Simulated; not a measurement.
# BaMn2As2: which magnetic order is lowest

A self-consistent run ends on one state, which hangs on the start. Several orders of BaMn2As2 are therefore started and their energies compared.

Main program and level: unnamed code; PBE; plane-wave spin-polarised DFT, collinear, default PAW files, self-consistent single point.

Experimental background.

“ARPES observation of Mn-pnictide hybridization and negligible band structure renormalization in BaMn2As2 and BaMn2Sb2” (2016, arxiv:1608.06110) quotes from earlier work for BaMn2As2, tetragonal 122 structure, isostructural to BaFe2As2 (earlier experiment): moment (ordered moment per Mn) 3.9 μB [Literature value cited in the discussion; measurement temperature not given].

In doubt: couplings from runs with rigid moments are approximate, which bears on exchange couplings and what follows from them.

**1. Set-up**

It takes space group I4/mmm (No. 139, tetragonal). The conventional cell has a = 4.264 Å, b = 4.264 Å, c = 13.381 Å, α = 90.00°, β = 90.00°, γ = 90.00°. Nearest to Ba lie 8 As at 3.54 Å. Nearest to Mn lie 4 As at 2.61 Å. Nearest to As lie 4 Mn at 2.61 Å and 4 Ba at 3.54 Å. Farther neighbours are not listed.

As a file:

```cif
data_structure
_symmetry_space_group_name_H-M 'I4/mmm'
_symmetry_Int_Tables_number 139
_cell_length_a 4.2637
_cell_length_b 4.2637
_cell_length_c 13.3810
_cell_angle_alpha 90.000
_cell_angle_beta 90.000
_cell_angle_gamma 90.000
_cell_volume 243.25
loop_
_atom_site_label
_atom_site_type_symbol
_atom_site_symmetry_multiplicity
_atom_site_Wyckoff_symbol
_atom_site_fract_x
_atom_site_fract_y
_atom_site_fract_z
_atom_site_occupancy
Ba1 Ba 2 a 0.00000 0.00000 0.00000 1
Mn1 Mn 4 d 0.00000 0.50000 0.25000 1
As1 As 4 e 0.50000 0.50000 0.13808 1
```

**2. Order 1, typed as ferro ++**

The first start has every moment pointing the same way.

input.yaml

```yaml
crystal:
  lattice:
    - [-2.1318397545, 2.1318397545, 6.6904855244]
    - [2.1318397545, -2.1318397545, 6.6904855244]
    - [2.1318397545, 2.1318397545, -6.6904855244]
  atoms:
    - { symbol: Ba, position: [0.0, 0.0, 0.0] }
    - { symbol: Mn, position: [0.75, 0.25, 0.5], spin: 3.5 }
    - { symbol: Mn, position: [0.25, 0.75, 0.5], spin: 3.5 }
    - { symbol: As, position: [0.63807672, 0.63807672, 0.0] }
    - { symbol: As, position: [0.36192328, 0.36192328, 0.0] }
magnetization:
  spin_polarized: true
kpoints:
  mp_grid: { grid: [12, 12, 12] }
hamiltonian:
  xc: pbe
scf:
  occupations: { method: fermi_dirac, width: 0.05 }
  lower_state_search: "off"
checkpoint:
  write: ground.run
  compress: false
  write_wavefunctions: false
  write_every: 100000
```

Started as:

```bash
$ dft run input.yaml --threads 4 --pin off --max-ram 8192MiB --backend cpu --events-out ev --progress --plain --runs-dir out
```

Numbers of over 12 decimals in the logs are rounded to 6 here.

Output:

```text
basis.fft_grid_basis auto: the FFT boxes are laid along the combinations [[1, 0, 1], [0, 1, 1], [0, 0, 1]] of the cell's own vectors, 4.264, 4.264 and 7.338 Å long. The dense box has 30×30×50 points. Along the cell's own vectors, as sized, it would have 50×50×50, 2.78 times as many. Of the 16 symmetry operations that the crystal satisfies within crystal.symmetry.tolerance (time reversal apart; of a slab, those that k [...]
Engine: dft, x86_64-unknown-linux-gnu
Pseudopotentials: kind: paw
Pseudopotential: Ba, paw, valence charge 10, recommended cutoff 420 eV (normal), Ba.paw
Pseudopotential: Mn, paw, valence charge 15, recommended cutoff 420 eV (normal), Mn.paw
Pseudopotential: As, paw, valence charge 15, recommended cutoff 420 eV (normal), As.paw
Functional definition: PBE
  parameter kappa = 0.804
  parameter beta = 0.066725
  exchange = pbe_x(kappa = kappa, mu = beta*pi^2/3)
  correlation = pbe_c(beta = beta)
Crystal: 5 atoms, lattice volume = 121.626 Å³
Basis set: ecut = 420 eV, 2383 PW (Γ), FFT grids on a1+a3, a2+a3, a3
Bands: 47, of which v1, the nominal top of the filled ones, is band 35 counted from 1 (34 counted from 0)
Symmetry: 16 space group operations
Space group: I4/mmm (ITA 139), of the structure as read, at distance tolerance 5.0e-5 Å
Magnetic group: BNS 139.531 (UNI 1191), of the structure as read, at distance tolerance 5.0e-5 Å
k-points: 163 of 1728
Non-local potential: Ba, projectors of the file, l = 0: 3, l = 1: 2, l = 2: 2, l = 3: 2
Non-local potential: Mn, projectors of the file, l = 0: 3, l = 1: 2, l = 2: 3, l = 3: 1
Non-local potential: As, projectors of the file, l = 0: 2, l = 1: 2, l = 2: 3, l = 3: 1
PAW form: soft (Blöchl's): semilocal exchange-correlation on the pseudo side does not see the compensation charge
PAW one-centre angular grid: Ba, 194 points (default); XC on 64 Gauss nodes
PAW one-centre angular grid: Mn, 590 points (default); XC on 64 Gauss nodes
PAW one-centre angular grid: As, 590 points (default); XC on 64 Gauss nodes
Initial density: superposition of atomic densities (chi_scale 0.1, normalization cell, long waves kept (reshape's long-wave potential 0.03 eV rms))
Starting moments: Σ|m| = 7 μB on 2 of 5 sites
Initial wavefunctions: pseudopotential atomic-orbital guess
Functional: x = pbe(κ = 0.804, μ = 0.219515), c = pbe(β = 0.066725)
SCF iter   1: F=—  HF=-23463.914855 eV  |F-HF|=—  |Δ(HF+E_count)|=         —  Δρ=5.25e-2 (↑4.85e-2 ↓5.25e-2)  dr2=1.61e1  dr2_m=6.45e-2  M=6.057 μB ∫|m|=6.652 μB  β_m=0.30  ethr=3.10e-3  ⟨swp⟩=9.9  Hψ=70923  notcnv=0  defer=79
preconditioner: auto → Kerker (q_TF=auto, 2.488 Å⁻¹)  [metal: Δε(μ)=0.003 eV  Ē_g=8.115 eV  σ=0.050 eV  W_gap=0.01  n_scr=32 (ndim 8)  ℏωp=19.0 eV  f_vac=0.000  D(μ)=5.48/eV (n_scr^D=50)]
spin=Collinear: Kerker preconditioning applied to the charge; magnetization (m = ρ↑ − ρ↓) channel mixes plain (no charge-response kernel on spin).
SCF iter   2: F=—  HF=-23462.383457 eV  |F-HF|=—  |Δ(HF+E_count)|=    1.53e0  Δρ=2.43e-2 (↑1.45e-2 ↓2.43e-2)  dr2=2.38e0  dr2_m=9.63e-2  M=7.162 μB ∫|m|=7.584 μB  β_m=0.30  ethr=3.10e-3  ⟨swp⟩=3.1  Hψ=34638  notcnv=0  defer=750
Mixer restart at iter 2: flushing history
spin-set hold released at iteration 2 (the charge has settled, or the pull on large starting moments outlasts its swing): the magnetisation degrees of freedom join the quasi-Newton model from the next iteration; the mixer history was flushed
SCF iter   3: F=—  HF=-23462.103268 eV  |F-HF|=—  |Δ(HF+E_count)|=   2.80e-1  Δρ=1.51e-2 (↑1.51e-2 ↓1.26e-2)  dr2=8.78e-1  dr2_m=1.03e-1  M=7.189 μB ∫|m|=7.623 μB  β_m=0.40  ethr=3.10e-3  ⟨swp⟩=2.8  Hψ=23116  notcnv=0  defer=897
SCF iter   4: F=—  HF=-23461.971060 eV  |F-HF|=—  |Δ(HF+E_count)|=   1.32e-1  Δρ=1.29e-2 (↑8.94e-3 ↓1.29e-2)  dr2=4.52e-1  dr2_m=8.49e-2  M=7.435 μB ∫|m|=7.853 μB  β_m=0.44  ethr=1.25e-3  ⟨swp⟩=2.8  Hψ=18997  notcnv=0  defer=894
SCF iter   5: F=—  HF=-23461.903290 eV  |F-HF|=—  |Δ(HF+E_count)|=   6.78e-2  Δρ=6.81e-3 (↑4.02e-3 ↓6.81e-3)  dr2=1.18e-1  dr2_m=2.45e-2  M=7.710 μB ∫|m|=8.115 μB  β_m=0.74  ethr=6.45e-4  ⟨swp⟩=3.4  Hψ=26377  notcnv=0  defer=839
SCF iter   6: F=—  HF=-23461.894396 eV  |F-HF|=—  |Δ(HF+E_count)|=   8.89e-3  Δρ=1.07e-3 (↑9.18e-4 ↓1.07e-3)  dr2=1.39e-2  dr2_m=4.92e-5  M=7.870 μB ∫|m|=8.268 μB  β_m=0.66  ethr=1.68e-4  ⟨swp⟩=3.4  Hψ=29044  notcnv=0  defer=821
SCF iter   7: F=—  HF=-23461.891890 eV  |F-HF|=—  |Δ(HF+E_count)|=   2.51e-3  Δρ=5.85e-4 (↑4.97e-4 ↓5.85e-4)  dr2=2.71e-3  dr2_m=1.34e-4  M=7.847 μB ∫|m|=8.249 μB  β_m=0.83  ethr=1.99e-5  ⟨swp⟩=2.1  Hψ=23193  notcnv=0  defer=814
SCF iter   8: F=—  HF=-23461.891727 eV  |F-HF|=—  |Δ(HF+E_count)|=   1.62e-4  Δρ=3.66e-4 (↑3.66e-4 ↓1.45e-4)  dr2=3.85e-4  dr2_m=3.83e-5  M=7.835 μB ∫|m|=8.237 μB  β_m=0.91  ethr=3.87e-6  ⟨swp⟩=2.0  Hψ=19737  notcnv=0  defer=814
SCF iter   9: F=—  HF=-23461.891769 eV  |F-HF|=—  |Δ(HF+E_count)|=   4.15e-5  Δρ=2.47e-4 (↑2.47e-4 ↓1.46e-4)  dr2=1.94e-4  dr2_m=3.14e-6  M=7.827 μB ∫|m|=8.230 μB  β_m=0.96  ethr=5.50e-7  ⟨swp⟩=2.0  Hψ=21032  notcnv=0  defer=814
SCF iter  10: F=—  HF=-23461.891748 eV  |F-HF|=—  |Δ(HF+E_count)|=   2.03e-5  Δρ=3.12e-5 (↑2.60e-5 ↓3.12e-5)  dr2=3.73e-6  dr2_m=1.01e-7  M=7.823 μB ∫|m|=8.226 μB  β_m=0.98  ethr=2.77e-7  ⟨swp⟩=2.0  Hψ=19221  notcnv=0  defer=814
SCF iter  11: F=—  HF=-23461.891747 eV  |F-HF|=—  |Δ(HF+E_count)|=   1.07e-6  Δρ=1.64e-5 (↑7.06e-6 ↓1.64e-5)  dr2=8.67e-7  dr2_m=3.90e-8  M=7.823 μB ∫|m|=8.226 μB  β_m=0.99  ethr=5.32e-9  ⟨swp⟩=2.0  Hψ=23980  notcnv=0  defer=814
SCF iter  12: F=-23461.891747 eV  HF=-23461.891747 eV  |F-HF|=5.06e-9  |Δ(HF+E_count)|=   2.16e-8  Δρ=2.52e-6 (↑2.05e-6 ↓2.52e-6)  dr2=1.74e-8  dr2_m=3.57e-9  M=7.823 μB ∫|m|=8.226 μB  ethr=1.43e-10  ⟨swp⟩=10.8  Hψ=64847  notcnv=0
SCF 1 converged in 12 iterations: F = -23461.891747 eV  dr2 = 1.74e-8
  greatest PAW one-centre occupation: 1.002 electrons in one spin orbital (limit 2), on the Mn atom at site 2 (counted from 0), in its partial waves of l = 1
SCF converged after 12 iterations
Magnetization: 7.8226 μB (38.9113 up, 31.0887 down)
Absolute magnetization: 8.2281 μB (∫|ρ↑−ρ↓|, with the PAW one-centre terms)
Spin contamination: 0.2437 ħ² per cell (⟨S²⟩ above its minimum at these occupations)
Per-site moments (μB) at R_I (Å): [(0.053662, 1.458589), (3.623174, 1.074693), (3.623174, 1.074693), (-0.064498, 1.074693), (-0.064498, 1.074693)]
Free energy (F): -23461.891747 eV
Harris-Foulkes:  -23461.891747 eV  (|F-HF|=5.06e-9)
Internal energy: -23461.854811 eV  (E = F + TS)
E sigma→0 (E₀):  -23461.873279 eV
Entropy (-TS):   -0.036936 eV (-7.387 meV/atom)
Fermi energy:    10.293167 eV
--- Per-component energies (eV) ---
  E_band       = -1109.935783
  E_kinetic    = 974.955039
  E_local      = -10056.555433  (includes V_loc(G=0)·N_el)
  E_nonlocal   = -785.879612
  E_hartree    = 4761.168819
  E_xc         = -549.434921
  E_vxc        = -579.247640  (∫ρ·V_xc dr)
  E_paw        = -11506.832490  (= ΣΔE_a)
  E_vpaw       = -185.547149  (= ΣTr[D̂ρ^β])
  E_aug_tail   = -0.000007  (compensation charges beyond the density's cutoff)
  E_ewald      = -6299.276205
  E_smearing   = -0.036936  (= −TS)
  E_closure    = 0.000000  (closes the sum)
  Σ components = -23461.891747   (vs F -23461.891747, Δ=0.00e0)
```

Elapsed: 19 s, on 4 threads of Intel Xeon 6975P-C (Granite Rapids), shared host; peak memory 1.4 GiB; 72 s of CPU time.

Site moment by atom:

```
atom  site moment (μB)
 Ba1              0.05
 Mn2              3.62
 Mn3              3.62
 As4             -0.06
 As5             -0.06
```

The run ends ferromagnetic, with moments up to 3.62 μB.

**3. Start 2: antiferro +−**

Opposed moments come next; the k mesh has the same density, so that energies compare.

input.yaml, as its differences from that of step 2:

```diff
@@ -8,3 +8,3 @@
     - { symbol: Mn, position: [0.75, 0.25, 0.5], spin: 3.5 }
-    - { symbol: Mn, position: [0.25, 0.75, 0.5], spin: 3.5 }
+    - { symbol: Mn, position: [0.25, 0.75, 0.5], spin: -3.5 }
     - { symbol: As, position: [0.63807672, 0.63807672, 0.0] }
```

Output:

```text
[...]
Crystal: 5 atoms, lattice volume = 121.626 Å³
Basis set: ecut = 420 eV, 2383 PW (Γ), FFT grids on a1+a3, a2+a3, a3
Bands: 47, of which v1, the nominal top of the filled ones, is band 35 counted from 1 (34 counted from 0)
Symmetry: 8 space group operations
[...]
k-points: 163 of 1728 (time reversal used)
[...]
Starting moments: Σ|m| = 7 μB on 2 of 5 sites
Starting magnetic order: antiferromagnet; an inversion exchanges its spin sublattices: spin-degenerate at every k-point
[...]
SCF iter   1: F=—  HF=-23464.239402 eV  |F-HF|=—  |Δ(HF+E_count)|=         —  Δρ=4.64e-2 (↑4.64e-2 ↓4.64e-2)  dr2=1.33e1  dr2_m=3.23e-2  M=0.000 μB ∫|m|=6.902 μB  β_m=0.30  ethr=3.10e-3  ⟨swp⟩=8.6  Hψ=69050  notcnv=0  defer=180
[...]
SCF iter  15: F=-23462.660143 eV  HF=-23462.660143 eV  |F-HF|=2.26e-9  |Δ(HF+E_count)|=   5.41e-9  Δρ=8.11e-7 (↑8.11e-7 ↓7.61e-7)  dr2=2.92e-9  dr2_m=1.99e-11  M=0.000 μB ∫|m|=8.291 μB  ethr=1.43e-10  ⟨swp⟩=12.0  Hψ=56270  notcnv=0
SCF 1 converged in 15 iterations: F = -23462.660143 eV  dr2 = 2.92e-9
[...]
SCF converged after 15 iterations
Magnetization: 0.0000 μB (35.0000 up, 35.0000 down)
Absolute magnetization: 8.2964 μB (∫|ρ↑−ρ↓|, with the PAW one-centre terms)
[...]
Per-site moments (μB) at R_I (Å): [(-8.985359973143497e-9, 1.458589), (3.701563, 1.074693), (-3.701563, 1.074693), (-1.0288338039812114e-7, 1.074693), (-1.0288338057021473e-7, 1.074693)]
Free energy (F): -23462.660143 eV
[...]
Internal energy: -23462.659396 eV  (E = F + TS)
E sigma→0 (E₀):  -23462.659769 eV
Entropy (-TS):   -0.000747 eV (-0.149 meV/atom)
Fermi energy:    10.360034 eV
[...]
```

Run time: 35 s. Hardware: 4 threads; peak memory 1.4 GiB.

Site moment by atom:

```
atom  site moment (μB)
 Ba1              0.00
 Mn2              3.70
 Mn3             -3.70
 As4              0.00
 As5              0.00
```

The run ends antiferromagnetic, with moments up to 3.70 μB, 154 meV an atom below the first run in free energy.

**4. Run 3 (antiferro q=(0,1/2,0) +−+−)**

Wavevectors q are in fractions of the reciprocal vectors of the first cell as typed.

The cell is doubled to 10 atoms to hold this order.

input.yaml, the sections that differ from step 3:

```yaml
crystal:
  lattice:
    - [-2.1318397545, 2.1318397545, 6.6904855244]
    - [4.263679509, -4.263679509, 13.3809710488]
    - [2.1318397545, 2.1318397545, -6.6904855244]
  atoms:
    - { symbol: Ba, position: [0.0, 0.0, 0.0] }
    - { symbol: Ba, position: [0.0, 0.5, 0.0] }
    - { symbol: Mn, position: [0.75, 0.125, 0.5], spin: 3.5 }
    - { symbol: Mn, position: [0.75, 0.625, 0.5], spin: -3.5 }
    - { symbol: Mn, position: [0.25, 0.375, 0.5], spin: 3.5 }
    - { symbol: Mn, position: [0.25, 0.875, 0.5], spin: -3.5 }
    - { symbol: As, position: [0.63807672, 0.31903836, 0.0] }
    - { symbol: As, position: [0.63807672, 0.81903836, 0.0] }
    - { symbol: As, position: [0.36192328, 0.18096164, 0.0] }
    - { symbol: As, position: [0.36192328, 0.68096164, 0.0] }
kpoints:
  mp_grid: { grid: [12, 6, 12] }
# magnetization, hamiltonian, scf, checkpoint: as in step 3
```

Output:

```text
[...]
Crystal: 10 atoms, lattice volume = 243.252 Å³
Basis set: ecut = 420 eV, 4767 PW (Γ), FFT grids on a1+a3, a2+2a3, a3
Bands: 93, of which v1, the nominal top of the filled ones, is band 70 counted from 1 (69 counted from 0)
Symmetry: 4 space group operations
[...]
k-points: 242 of 864
[...]
Starting moments: Σ|m| = 14 μB on 4 of 10 sites
[...]
Free energy (F): -46924.595433 eV
[...]
Internal energy: -46924.550177 eV  (E = F + TS)
E sigma→0 (E₀):  -46924.572805 eV
Entropy (-TS):   -0.045256 eV (-4.526 meV/atom)
Fermi energy:    10.371619 eV
[...]
[key lines of the parts left out:]
SCF converged after 14 iterations
Magnetization: 0.0000 μB (70.0000 up, 70.0000 down)
```

Run time: 76 s. Hardware: 4 threads; peak memory 5.1 GiB.

Site moment by atom:

```
atom  site moment (μB)
 Ba1              0.00
 Ba2              0.00
 Mn3              3.71
 Mn4             -3.71
 Mn5              3.71
 Mn6             -3.71
 As7              0.00
 As8              0.00
 As9              0.00
As10              0.00
```

The run ends antiferromagnetic, with moments up to 3.71 μB, 81.2 meV an atom below the first run in free energy.

**5. Run 4 (antiferro q=(0,0,1/2) +−+−)**

The density is converged from the given moments; the state reached depends on that start.

This order needs a doubled cell of 10 atoms.

This run holds the same structure in another cell (b 14.677 → 7.338 Å, c 7.338 → 14.677 Å).

input.yaml, the sections that differ from step 4:

```yaml
crystal:
  lattice:
    - [-2.1318397545, 2.1318397545, 6.6904855244]
    - [2.1318397545, -2.1318397545, 6.6904855244]
    - [4.263679509, 4.263679509, -13.3809710488]
  atoms:
    - { symbol: Ba, position: [0.0, 0.0, 0.0] }
    - { symbol: Ba, position: [0.0, 0.0, 0.5] }
    - { symbol: Mn, position: [0.75, 0.25, 0.25], spin: 3.5 }
    - { symbol: Mn, position: [0.75, 0.25, 0.75], spin: -3.5 }
    - { symbol: Mn, position: [0.25, 0.75, 0.25], spin: 3.5 }
    - { symbol: Mn, position: [0.25, 0.75, 0.75], spin: -3.5 }
    - { symbol: As, position: [0.63807672, 0.63807672, 0.0] }
    - { symbol: As, position: [0.63807672, 0.63807672, 0.5] }
    - { symbol: As, position: [0.36192328, 0.36192328, 0.0] }
    - { symbol: As, position: [0.36192328, 0.36192328, 0.5] }
kpoints:
  mp_grid: { grid: [12, 12, 6] }
# magnetization, hamiltonian, scf, checkpoint: as in step 4
```

Output:

```text
[...]
Crystal: 10 atoms, lattice volume = 243.252 Å³
Basis set: ecut = 420 eV, 4769 PW (Γ)
Bands: 93, of which v1, the nominal top of the filled ones, is band 70 counted from 1 (69 counted from 0)
Symmetry: 8 space group operations
[...]
k-points: 154 of 864
[...]
Starting moments: Σ|m| = 14 μB on 4 of 10 sites
[...]
Free energy (F): -46924.804882 eV
[...]
Internal energy: -46924.791359 eV  (E = F + TS)
E sigma→0 (E₀):  -46924.798121 eV
Entropy (-TS):   -0.013524 eV (-1.352 meV/atom)
Fermi energy:    10.371486 eV
[...]
[key lines of the parts left out:]
SCF converged after 13 iterations
Magnetization: 0.0000 μB (70.0000 up, 70.0000 down)
```

Elapsed: 47 s, on 4 threads; peak memory 3.7 GiB; 3.1 min of CPU time.

The run ends antiferromagnetic, with moments up to 3.71 μB, 102 meV an atom below the first run in free energy.

**6. The states side by side**

Lowest of the starts tried; no proof of the ground state. Ranking, by row:

```
               typed order        final state  order kept  energy over the lowest (meV an atom)  energy (meV a magnetic atom)  largest moment (μB)  net moment (μB a cell)  atoms
              antiferro +-  antiferromagnetic         yes                                     0                             0                3.702                       0      5
antiferro q=(0,0,1/2) +-+-  antiferromagnetic         yes                                 51.54                         128.9                3.707                       0     10
antiferro q=(0,1/2,0) +-+-  antiferromagnetic         yes                                 72.48                         181.2                3.711                       0     10
                  ferro ++      ferromagnetic         yes                                 153.7                         384.2                3.623                   7.823      5
```

**7. Against a Heisenberg model**

Couplings from a run on the lowest state (rigid moments), the nearest shells, then any above a tenth of the largest J:

```
 pair  distance (Å)  mean J (meV)  range within the shell (meV)
Mn–Mn          3.01         -51.5                             0
Mn–Mn          4.26         -17.1                             0
Mn–Mn          6.03         0.773                             0
Mn–Mn          6.69         -5.53                             0
Mn–Mn          6.74         0.503                             0
Mn–Mn          7.34        -0.805                             0
Mn–Mn          7.93        -0.637                           1.3
Mn–Mn          8.53         0.265                             0
```

With E = −Σ J e·e over ordered pairs, summed pair by pair out to 11.25 Å, the orders cost (meV a magnetic atom):

```
               typed order  self-consistent  from the couplings
              antiferro +-              0.0                 0.0
antiferro q=(0,0,1/2) +-+-            128.9                77.5
antiferro q=(0,1/2,0) +-+-            181.2               152.5
                  ferro ++            384.2               434.5
```

**8. Outcome**

| Property | Result |
| --- | --- |
| lowest state found | antiferromagnetic (typed antiferro +−) |
| largest site moment in that state | 3.70 μB |
| net moment a cell in that state | 0 μB |
| next state | antiferromagnetic, 129 meV a magnetic atom higher |

In words: Of the runs that finished, the antiferromagnetic state from the start «antiferro +−» lies lowest, with moments up to 3.70 μB, 129 meV a magnetic atom below the next, another antiferromagnetic state. The moments on Mn change by no more than 3 % between the orders, so they keep their size. The couplings rank the orders as the self-consistent runs do; the largest miss is 51.3 meV, on an order at 129 meV.

What this leaves open: Only free energies at a smearing of 0.05 eV are compared; with states at the Fermi level the differences shift at zero width. Only 4 distinct collinear end states were compared; further patterns, canted and longer-period orders are not in the ranking. Computed site moments are spin alone, inside a sphere; measured ones hold the orbital part as well. The cell is a computed entry of a database, at its computed volume; whether it is the phase that this substance takes at low temperature was not checked, so the results belong to this structure alone. The program's own search for lower states was off in the run that this rests on.

Calculation against experiment:

```
        quantity  measured            PBE
moment (Mn) (μB)       3.9  3.70 (-5.1 %)
```

Measured values from arxiv:1608.06110 (2016).

Verdict: The moment is off by -5.1 %. No cell relaxation is part of this session.

[Logs and program files are shortened in this print: banners, set-up blocks, solver, clock and traceback lines can be left out without a mark of their own.]

[Logs are printed without paths, hosts, clocks, repeated set-up lines and the standing remarks that a program may print on its own settings, such as how far it seeks lower states.]

[Hosts, paths, dates, database ids (printed as entryN), source tags and the programs' standing remarks are cut or masked in the printed files.]

[Where a cell is said to come from a database of computed structures, the database is the Materials Project.]
